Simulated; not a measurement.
## Levels of theory for the phonons of MnS (Fm-3m)

Aim: how much do the phonons of MnS (Fm-3m) hang on the functional and the potentials, and what does each cost?

Main program and level: unnamed code; DFT PBEsol, scalar-relativistic, plane waves, PAW; PAW set soft_1, in the first sound run; inputs show where later runs differ.

The database entry behind the starting cell differs from later determinations by our own check (an axis about 0.2 % short against later determinations), so it need not match the best structure at ambient conditions.

### Step 1. The structure

It takes space group Fm-3m (No. 225, cubic). Conventional cell: a = 5.209 Å, b = 5.209 Å, c = 5.209 Å, α = 90.00°, β = 90.00°, γ = 90.00°. Nearest to Mn lie 6 S at 2.60 Å. Nearest to S lie 6 Mn at 2.60 Å. Farther neighbours and most contacts between anions are not listed.

### Step 2. A magnetic order at the starting cell, 2 atoms

Phonons depend on the magnetic state, so simple orders are compared first, at the starting cell. This run starts ferromagnetic.

input.yaml

```yaml
crystal:
  lattice:
    - [0.0, 2.6045, 2.6045]
    - [2.6045, 0.0, 2.6045]
    - [2.6045, 2.6045, 0.0]
  atoms:
    - { symbol: Mn, position: [0.0, 0.0, 0.0], spin: 4.0 }
    - { symbol: S, position: [0.5, 0.5, 0.5] }
kpoints:
  mp_grid: { grid: [10, 10, 10] }
hamiltonian:
  xc: pbesol
  pseudopotentials: { kind: paw, paw: { folder: soft_1 }, xc_functional: pbe }
scf:
  occupations: { method: gaussian, width: 0.05 }
  max_iter: 100
output:
  forces: true
  stress: true
  eigenvalues: true
  populations: true
magnetization:
  spin_polarized: true
```

Run with:

```sh
$ dft run input.yaml --threads 4 --pin off --max-ram 16384MiB --backend cpu --events-out ev --progress --plain --runs-dir out
```

Numbers of over 12 decimals in the logs are rounded to 6 here.

Output:

```text
Engine: dft, aarch64-unknown-linux-gnu
Pseudopotentials: kind: paw
Pseudopotential: Mn, paw, valence charge 15, recommended cutoff 420 eV (normal), soft_1/Mn.paw
Pseudopotential: S, paw, valence charge 6, recommended cutoff 420 eV (normal), soft_1/S.paw
Functional definition: PBEsol
  exchange = pbesol_x
  correlation = pbesol_c
[...]
k-point 2 ↑: bands = [... 7 lower, 6.0851, 6.9880, 6.9880, 7.5516, 9.2880, 9.2880, 13.4223, 16.9523, ... 2 higher]
  k-point 46 ↓: bands = [... 7 lower, 6.0995, 10.7936, 11.3335, 11.4029, 11.6779, 11.6816, 15.1529, 17.5335, ... 2 higher]
--- Löwdin populations: 2 sites ---
  site symbol       q [e]    m [muB]
     0     Mn     14.0034     4.4582
     1      S      6.8321     0.2207
  spilling = 0.007836 (of n_electrons = 21.000000)
[key lines of the parts left out:]
SCF converged after 11 iterations
Magnetization: 4.7197 μB (12.8598 up, 8.1402 down)
Free energy (F): -4754.402411 eV
Fermi energy:    10.130654 eV
P = ⅓ Tr σ = -6.8749 GPa (-68.749 kbar)
```

The job ended after 2.4 s (4 threads of Arm Neoverse V1, shared host; peak memory 0.32 GiB; 6.5 s of CPU time).

This step gave:

- magnetization: 4.720 μB
- absolute magnetization: 4.720 μB
- site moments: 4.201, 0.1518 μB
- pressure: -6.875 GPa
- volume per atom: 17.67 Å³
- gap on the k-mesh: 0 eV

The cell carries a net spin moment of 4.72 μB and an absolute one of 4.72 μB.

### Step 3. A magnetic order at the starting cell, 4 atoms

Phonons depend on the magnetic state, so simple orders are compared first, at the starting cell. This run starts antiferromagnetic, q = (0.5, 0.5, 0.5).

System of this step: MnS (Fm-3m). Symmetry: Fm-3m, No. 225, cubic system. Conventional cell: a = 5.209 Å, b = 5.209 Å, c = 5.209 Å, α = 90.00°, β = 90.00°, γ = 90.00°. Nearest to Mn lie 6 S at 2.60 Å. Nearest to S lie 6 Mn at 2.60 Å. Farther neighbours and most contacts between anions are not listed.

input.yaml, the sections that differ from step 2:

```yaml
crystal:
  lattice:
    - [2.6045, 0.0, -2.6045]
    - [2.6045, -2.6045, 0.0]
    - [-2.6045, -2.6045, -5.209]
  atoms:
    - { symbol: Mn, position: [0.0, 0.5, 0.5], spin: -4.0 }
    - { symbol: Mn, position: [0.0, 0.0, 0.0], spin: 4.0 }
    - { symbol: S, position: [0.5, 0.25, 0.75] }
    - { symbol: S, position: [0.5, 0.75, 0.25] }
# kpoints, hamiltonian, scf, output, magnetization: as in step 2
```

Output:

```text
[...]
Crystal: 4 atoms, lattice volume = 70.670 Å³
Basis set: ecut = 420 eV, 1401 PW (Γ), exchange–correlation on 50×50×90 points (8 copies of the dense FFT grid, shifted against one another)
Bands: 30, of which v1, the nominal top of the filled ones, is band 21 counted from 1 (20 counted from 0)
Symmetry: 12 space group operations
[...]
k-point 115 ↓: bands = [... 17 lower, 7.6365, 7.6491, 8.8136, 9.0606, 11.1549, 11.2181, 11.5835, 11.7852, ... 5 higher]
--- Löwdin populations: 4 sites ---
  site symbol       q [e]    m [muB]
     0     Mn     14.0120    -4.3991
     1     Mn     14.0120     4.3991
     2      S      6.8402     0.0000
     3      S      6.8402     0.0000
  spilling = 0.007037 (of n_electrons = 42.000000)
[key lines of the parts left out:]
SCF converged after 10 iterations
Magnetization: 0.0000 μB (21.0000 up, 21.0000 down)
Free energy (F): -9509.048654 eV
Fermi energy:    10.152480 eV
P = ⅓ Tr σ = -7.2360 GPa (-72.360 kbar)
```

The job ended after 10 s (4 threads; peak memory 0.64 GiB).

At this level the gap is 0.76 eV on the k-mesh of the self-consistent run, which can miss the band edges. The cell carries a net spin moment of 0.00 μB and an absolute one of 8.87 μB, so the moments cancel.

### Step 4. A magnetic order at the starting cell, 4 atoms (run 2)

Phonons depend on the magnetic state, so simple orders are compared first, at the starting cell. This run starts antiferromagnetic, q = (0.5, 0.5, 0).

input.yaml, the sections that differ from step 3:

```yaml
crystal:
  lattice:
    - [2.6045, -2.6045, 0.0]
    - [-2.6045, -2.6045, 0.0]
    - [0.0, 0.0, -5.209]
  atoms:
    - { symbol: Mn, position: [0.5, 0.5, 0.5], spin: -4.0 }
    - { symbol: Mn, position: [0.0, 0.0, 0.0], spin: 4.0 }
    - { symbol: S, position: [0.5, 0.5, 0.0] }
    - { symbol: S, position: [0.0, 0.0, 0.5] }
kpoints:
  mp_grid: { grid: [8, 8, 6] }
# hamiltonian, scf, output, magnetization: as in step 3
```

Output:

```text
[...]
Crystal: 4 atoms, lattice volume = 70.670 Å³
Basis set: ecut = 420 eV, 1393 PW (Γ), exchange–correlation on 50×50×72 points (8 copies of the dense FFT grid, shifted against one another)
Bands: 30, of which v1, the nominal top of the filled ones, is band 21 counted from 1 (20 counted from 0)
Symmetry: 16 space group operations
[...]
k-point 59 ↓: bands = [... 17 lower, 7.5697, 7.5697, 7.7999, 8.1221, 11.1181, 11.1181, 11.2988, 11.6557, ... 5 higher]
--- Löwdin populations: 4 sites ---
  site symbol       q [e]    m [muB]
     0     Mn     14.0061    -4.4325
     1     Mn     14.0061     4.4325
     2      S      6.8344     0.0816
     3      S      6.8344    -0.0816
  spilling = 0.007595 (of n_electrons = 42.000000)
[key lines of the parts left out:]
SCF converged after 10 iterations
Magnetization: -0.0000 μB (21.0000 up, 21.0000 down)
Free energy (F): -9508.864363 eV
Fermi energy:    10.332912 eV
P = ⅓ Tr σ = -7.2571 GPa (-72.571 kbar)
```

Run time: 5.5 s. Hardware: 4 threads; peak memory 0.51 GiB.

The cell carries a net spin moment of 0.00 μB and an absolute one of 9.09 μB, so the moments cancel.

### Step 5. The series together

Times are for 4 threads of Arm Neoverse V1, shared host. The runs compared:

```csv
no.,k-mesh,magnetization (μB),absolute magnetization (μB),pressure (GPa),gap on the k-mesh (eV),time,memory (GiB)
1,10×10×10,4.720,4.720,-6.875,0,2.4 s,0.32
2,10×10×10,0,8.871,-7.236,0.7649,10 s,0.64
3,8×8×6,-1.16e-5,9.092,-7.257,0,5.5 s,0.51
```

### Step 6. The orders compared

An antiferromagnetic start is carried into the relaxation if it ends more than 3 meV per atom below the ferromagnetic start.

This step gave:

```yaml
start_carried_on: antiferromagnetic, q = (0.5, 0.5, 0.5)
```

Orders, by row:

```csv
starting order,atoms,energy from the first start (meV/atom),largest moment (μB),gap on mesh (eV),net moment of the cell (μB),order kept
ferromagnetic,2,0,4.2,0,4.72,yes
"antiferromagnetic, q = (0.5, 0.5, 0.5)",4,-61.2,4.14,0.76,0,yes
"antiferromagnetic, q = (0.5, 0.5, 0)",4,-15,4.17,0,0,yes
```

The start carried on is the antiferromagnetic, q = (0.5, 0.5, 0.5) one.

### Step 7. Relaxation, k-mesh 9×9×9

Harmonic phonons are second derivatives at a point where the forces vanish, and they are wanted at zero stress, so atoms and cell are relaxed first.

input.yaml, the sections that differ from step 4:

```yaml
crystal:
  lattice:
    - [2.6045, 0.0, -2.6045]
    - [2.6045, -2.6045, 0.0]
    - [-2.6045, -2.6045, -5.209]
  atoms:
    - { symbol: Mn, position: [0.0, 0.5, 0.5], spin: -4.56 }
    - { symbol: Mn, position: [0.0, 0.0, 0.0], spin: 4.56 }
    - { symbol: S, position: [0.5, 0.25, 0.75] }
    - { symbol: S, position: [0.5, 0.75, 0.25] }
kpoints:
  mp_grid: { grid: [9, 9, 9] }
scf:
  occupations: { method: gaussian, width: 0.02 }
relax:
  adjacent_minimum: "off"
  f_tol: 0.005
  max_steps: 80
  cell: { stress_tol: 0.05 }
# hamiltonian, output, magnetization: as in step 4
```

Output:

```text
[...]
Crystal: 4 atoms, lattice volume = 70.670 Å³
Basis set: ecut = 420 eV, 1401 PW (Γ), exchange–correlation on 50×50×90 points (8 copies of the dense FFT grid, shifted against one another)
Bands: 31, of which v1, the nominal top of the filled ones, is band 21 counted from 1 (20 counted from 0)
Symmetry: 12 space group operations
[...]
k-points: 85 of 729
[...]
Starting moments: Σ|m| = 9.12 μB on 2 of 4 sites
[...]
SCF iter   1: F=—  HF=-9508.681278 eV  |F-HF|=—  |Δ(HF+E_count)|=         —  Δρ=4.47e-2 (↑4.47e-2 ↓4.47e-2)  dr2=4.12e0  dr2_m=1.68e-1  M=0.000 μB ∫|m|=8.877 μB  β_m=0.30  ethr=3.10e-3  ⟨swp⟩=6.0  Hψ=22821  notcnv=0
[...]
SCF iter  12: F=-9509.048446 eV  HF=-9509.048446 eV  |F-HF|=5.64e-11  |Δ(HF+E_count)|=   4.85e-9  Δρ=3.10e-7 (↑2.29e-7 ↓3.10e-7)  dr2=1.57e-10  dr2_m=6.26e-12  M=0.000 μB ∫|m|=8.867 μB  ethr=5.59e-12  ⟨swp⟩=8.0  Hψ=24820  notcnv=0
SCF 1 converged in 12 iterations: F = -9509.048446 eV  dr2 = 1.57e-10
[...]
relax step   1: F+E_penalty+E_count = -9509.04844586 eV  Δ(F+E_penalty+E_count) = +0.000e0 eV  max|allowed force component| = 7.653e-7 eV/Å  Δτ_max = 0.0000 Å  P = -7.234 GPa  Ω = 70.670 Å³  (12 SCF iters, dr2 threshold 1.00e-7 eV, accepted)
Crystal: 4 atoms, lattice volume = 64.906 Å³
Basis set: ecut = 420 eV, 1249 PW (Γ), exchange–correlation on 50×50×90 points (8 copies of the dense FFT grid, shifted against one another)
[...]
Starting moments: Σ|m| = 9.12 μB on 2 of 4 sites; this step starts from the density that it was given
[...]
iter 1 solved again at ethr=5.62e-5 eV; its pass at ethr=3.10e-3 eV (dr2=2.36e-2 eV) is discarded
[...]
SCF iter   7: F=-9509.216817 eV  HF=-9509.216817 eV  |F-HF|=2.38e-7  |Δ(HF+E_count)|=   3.97e-7  Δρ=1.28e-5 (↑1.28e-5 ↓1.14e-5)  dr2=3.48e-7  dr2_m=2.77e-9  M=0.000 μB ∫|m|=8.605 μB  ethr=5.94e-10  ⟨swp⟩=3.0  Hψ=19485  notcnv=0
SCF 2 converged in 7 iterations: F = -9509.216817 eV  dr2 = 3.48e-7
[...]
relax step   2: F+E_penalty+E_count = -9509.21681676 eV  Δ(F+E_penalty+E_count) = -1.684e-1 eV  max|allowed force component| = 2.739e-5 eV/Å  Δτ_max = 0.0000 Å  P = -1.494 GPa  Ω = 64.906 Å³  energy of the carried Pulay correction = +3.184e-3 eV  (7 SCF iters, dr2 threshold 4.00e-7 eV, accepted)
Crystal: 4 atoms, lattice volume = 63.560 Å³
Basis set: ecut = 420 eV, 1225 PW (Γ), exchange–correlation on 50×50×90 points (8 copies of the dense FFT grid, shifted against one another)
[...]
SCF iter   7: F=-9509.223075 eV  HF=-9509.223075 eV  |F-HF|=4.65e-8  |Δ(HF+E_count)|=   4.81e-7  Δρ=4.91e-6 (↑4.91e-6 ↓4.89e-6)  dr2=6.41e-8  dr2_m=8.62e-10  M=0.000 μB ∫|m|=8.529 μB  ethr=3.51e-10  ⟨swp⟩=2.9  Hψ=18127  notcnv=0
SCF 3 converged in 7 iterations: F = -9509.223075 eV  dr2 = 6.41e-8
relax step   3: F+E_penalty+E_count = -9509.22307479 eV  Δ(F+E_penalty+E_count) = -6.258e-3 eV  max|allowed force component| = 4.120e-5 eV/Å  Δτ_max = 0.0000 Å  P = +0.219 GPa  Ω = 63.560 Å³  energy of the carried Pulay correction = +3.967e-3 eV  (7 SCF iters, dr2 threshold 4.00e-7 eV, accepted)
[...]
relax step   4: F+E_penalty+E_count = -9509.22309021 eV  Δ(F+E_penalty+E_count) = -1.542e-5 eV  max|allowed force component| = 4.509e-7 eV/Å  Δτ_max = 0.0000 Å  P = +0.001 GPa  Ω = 63.724 Å³  energy of the carried Pulay correction = +3.870e-3 eV  (6 SCF iters, dr2 threshold 1.20e-7 eV, accepted)
Basis set: ecut = 420 eV, 1225 PW (Γ), exchange–correlation on 48×48×90 points (8 copies of the dense FFT grid, shifted against one another)
[...]
SCF iter   9: F=-9509.218849 eV  HF=-9509.218849 eV  |F-HF|=0.00e0  |Δ(HF+E_count)|=  1.46e-11  Δρ=1.83e-8 (↑1.83e-8 ↓1.07e-8)  dr2=2.78e-13  dr2_m=5.69e-14  M=0.000 μB ∫|m|=8.538 μB  ethr=1.00e-12  ⟨swp⟩=3.3  Hψ=16847  notcnv=0
SCF 5 converged in 9 iterations: F = -9509.218849 eV  dr2 = 2.78e-13
relax step   5: F+E_penalty+E_count = -9509.21884929 eV  Δ(F+E_penalty+E_count) = +4.241e-3 eV  max|allowed force component| = 3.506e-7 eV/Å  Δτ_max = 0.0000 Å  P = +0.016 GPa  Ω = 63.724 Å³  stress off target by 1.90e-2 GPa  SCF on the basis re-selected at this cell (its energy is not comparable with the rows above)  (9 SCF iters)
basis re-selected at this cell: Δ(F+E_penalty+E_count) = +4.241e-3 eV, ΔP = +0.015 GPa vs the last step (what re-selecting the basis moved, of the pressure what is left beyond the Pulay correction that the steps carried, after the strain that the cell walked since its last selection, with what the two solves' SCF thresholds leave and, on support functions, any second-order correction that the steps lacked; it is no measure of the basis error at this ecutwfc). The dense FFT grid was sized anew with the basis: this SCF ran on 24×24×45 points, the steps before it on 25×25×45, so part of this shift can come from that change (see relax.cell in the input reference). [rest of the remark cut]
SCF converged after 9 iterations
Magnetization: 0.0000 μB (21.0000 up, 21.0000 down)
Absolute magnetization: 8.5431 μB (∫|ρ↑−ρ↓|, with the PAW one-centre terms)
[...]
Per-site moments (μB) at R_I (Å): [(-3.955322, 1.037973), (3.955322, 1.037973), (-1.9994861804691772e-8, 1.037973), (-1.999486203285966e-8, 1.037973)]
Free energy (F): -9509.218849 eV
[...]
Internal energy: -9509.218849 eV  (E = F + TS)
E sigma→0 (E₀):  -9509.218849 eV
Fermi energy:    11.726126 eV
[...]
--- Stress (GPa, compression-positive) ---
        0.015699      -0.003306      -0.003306
       -0.003306       0.015699      -0.003306
       -0.003306      -0.003306       0.015699
  P = ⅓ Tr σ = 0.0157 GPa (0.157 kbar)
--- Band table (eV; the first three rows and the last of 170) ---
  k-point 0 ↑: bands = [... 17 lower, 9.8981, 10.0110, 10.0581, 10.0581, 12.4539, 12.4539, 12.6330, 14.3906, ... 6 higher]
  k-point 1 ↑: bands = [... 17 lower, 9.5202, 9.8312, 10.4529, 10.4529, 12.4412, 12.4412, 12.6103, 14.3085, ... 6 higher]
  k-point 2 ↑: bands = [... 17 lower, 9.1188, 9.5282, 10.9015, 10.9015, 12.4082, 12.4082, 12.5407, 14.1068, ... 6 higher]
  k-point 84 ↓: bands = [... 17 lower, 9.2874, 9.4016, 10.3837, 10.8418, 12.7325, 12.7639, 13.0430, 13.2250, ... 6 higher]
--- Relaxed structure (4 steps of the walk, 4 accepted, 1 SCFs on fresh bases) ---
  F+E_penalty+E_count = -9509.21884929 eV   max|allowed force component| = 3.506e-7 eV/Å   (the final SCF, on the basis selected at the relaxed cell)
  cell:  # Å, volume = 63.7244 Å³
    - [2.526072, -1.214306433183765e-17, -2.526072]
    - [2.526072, -2.526072, -3.469446951953614e-18]
    - [-2.486819, -2.486819, -5.012891]
  atoms:
    - { symbol: Mn, position: [-5.551115123125783e-17, 0.500000, 0.5] }
    - { symbol: Mn, position: [0, 0, 0] }
    - { symbol: S, position: [0.500000, 0.250000, 0.750000] }
    - { symbol: S, position: [0.500000, 0.750000, 0.250000] }
--- Löwdin populations: 4 sites ---
  site symbol       q [e]    m [muB]
     0     Mn     14.0693    -4.2369
     1     Mn     14.0693     4.2369
     2      S      6.7709    -0.0000
     3      S      6.7709    -0.0000
  spilling = 0.007609 (of n_electrons = 42.000000)
```

It took 31 s on 4 threads; peak memory 0.59 GiB.

Step by step:

```csv
step,energy less that of the first step (eV),largest force component (eV/Å),pressure (GPa),volume (Å³)
1,0.0000,0.0000,-7.23,70.67
2,-0.1684,0.0000,-1.49,64.91
3,-0.1746,0.0000,0.22,63.56
4,-0.1746,0.0000,0.00,63.72
5*,-0.1704,0.0000,0.02,63.72
```

Relaxation steps marked * repeat the geometry before them on a plane-wave basis chosen anew for their cell, so energy and pressure can jump there.

The run keeps the 12 symmetry operations that it works with, so distortions that break them were not tested.

```csv
cell as run,before,after,change
a (Å),3.683,3.572,-3.0 %
b (Å),3.683,3.572,-3.0 %
c (Å),6.380,6.124,-4.0 %
β (°),73.22,73.04,-0.2 %
volume (Å³/atom),17.67,15.93,-9.8 %
```

Final coordinates:

```xyz
4
Lattice="2.5261 0.0000 -2.5261 2.5261 -2.5261 0.0000 -2.4868 -2.4868 -5.0129" Properties=species:S:1:pos:R:3 pbc="T T T"
Mn    0.0196   -2.5064   -2.5064
Mn    0.0000    0.0000    0.0000
S     0.0294   -2.4966   -5.0227
S     2.5359   -2.5163   -2.5163
```

Numbers from this step:

```yaml
absolute_magnetization: 8.543 μB
site_moments: -3.955, 3.955, -2.00e-8, -2.00e-8 μB
pressure: 0.01570 GPa
gap_on_the_k_mesh: 0.3942 eV
volume_per_atom: 15.93 Å³
gap_by_spin: 0.3942, 0.3942 eV
direct_gap_on_mesh: 0.8078 eV
```

In this step the volume went from 17.67 to 15.93 Å³/atom.

### Step 8. Bringing the structure to rest, k-mesh 12×12×12

The relaxation is repeated from its end, on the mesh and smearing that suit the cell and gap now reached.

input.yaml, the sections that differ from step 7:

```yaml
crystal:
  lattice:
    - [2.5260719752, 0.0, -2.5260719752]
    - [2.5260719752, -2.5260719752, 0.0]
    - [-2.4868194517, -2.4868194517, -5.0128914268]
  atoms:
    - { symbol: Mn, position: [0.0, 0.5, 0.5], spin: -4.35 }
    - { symbol: Mn, position: [0.0, 0.0, 0.0], spin: 4.35 }
    - { symbol: S, position: [0.5000000061, 0.2499999969, 0.7499999908] }
    - { symbol: S, position: [0.4999999939, 0.7500000031, 0.2500000092] }
kpoints:
  mp_grid: { grid: [12, 12, 12] }
output:
  forces: true
  stress: true
  eigenvalues: true
  populations: true
  write_density: true
  write_potential: true
  elf: true
  volumetric_format: npy
# hamiltonian, scf, magnetization, relax: as in step 7
```

Output:

```text
[...]
Crystal: 4 atoms, lattice volume = 63.724 Å³
Basis set: ecut = 420 eV, 1225 PW (Γ), exchange–correlation on 48×48×90 points (8 copies of the dense FFT grid, shifted against one another)
Bands: 31, of which v1, the nominal top of the filled ones, is band 21 counted from 1 (20 counted from 0)
Symmetry: 12 space group operations
[...]
- { symbol: Mn, position: [0.0, 0.0, -0.0] }
    - { symbol: S, position: [0.500000, 0.250000, 0.7499999908] }
    - { symbol: S, position: [0.500000, 0.750000, 0.2500000092] }
--- Löwdin populations: 4 sites ---
  site symbol       q [e]    m [muB]
     0     Mn     14.0695    -4.2364
     1     Mn     14.0695     4.2364
     2      S      6.7706    -0.0000
     3      S      6.7706    -0.0000
  spilling = 0.007611 (of n_electrons = 42.000000)
[key lines of the parts left out:]
SCF converged after 4 iterations
Magnetization: 0.0000 μB (21.0000 up, 21.0000 down)
Free energy (F): -9509.219466 eV
Fermi energy:    11.733750 eV
P = ⅓ Tr σ = 0.0057 GPa (0.057 kbar)
```

Wall time 28 s (4 threads); peak memory 0.82 GiB.

Little changed from the start: no atom moved by 0.005 Å and no cell edge by 0.1 %.

Numbers from this step:

```yaml
absolute_magnetization: 8.542 μB
site_moments: -3.955, 3.955, -1.74e-7, -1.74e-7 μB
pressure: 0.005664 GPa
gap_on_the_k_mesh: 0.3418 eV
gap_by_spin: 0.3418, 0.3418 eV
direct_gap_on_mesh: 0.7691 eV
```

In this step the volume went from 15.93 to 15.93 Å³/atom.

[end of part 1 of 3]

[Logs are printed without paths, hosts, clocks, repeated set-up lines and the standing remarks that a program may print on its own settings, such as how far it seeks lower states.]

[Hosts, paths, dates, database ids (printed as entryN), source tags and the programs' standing remarks are cut or masked in the printed files.]
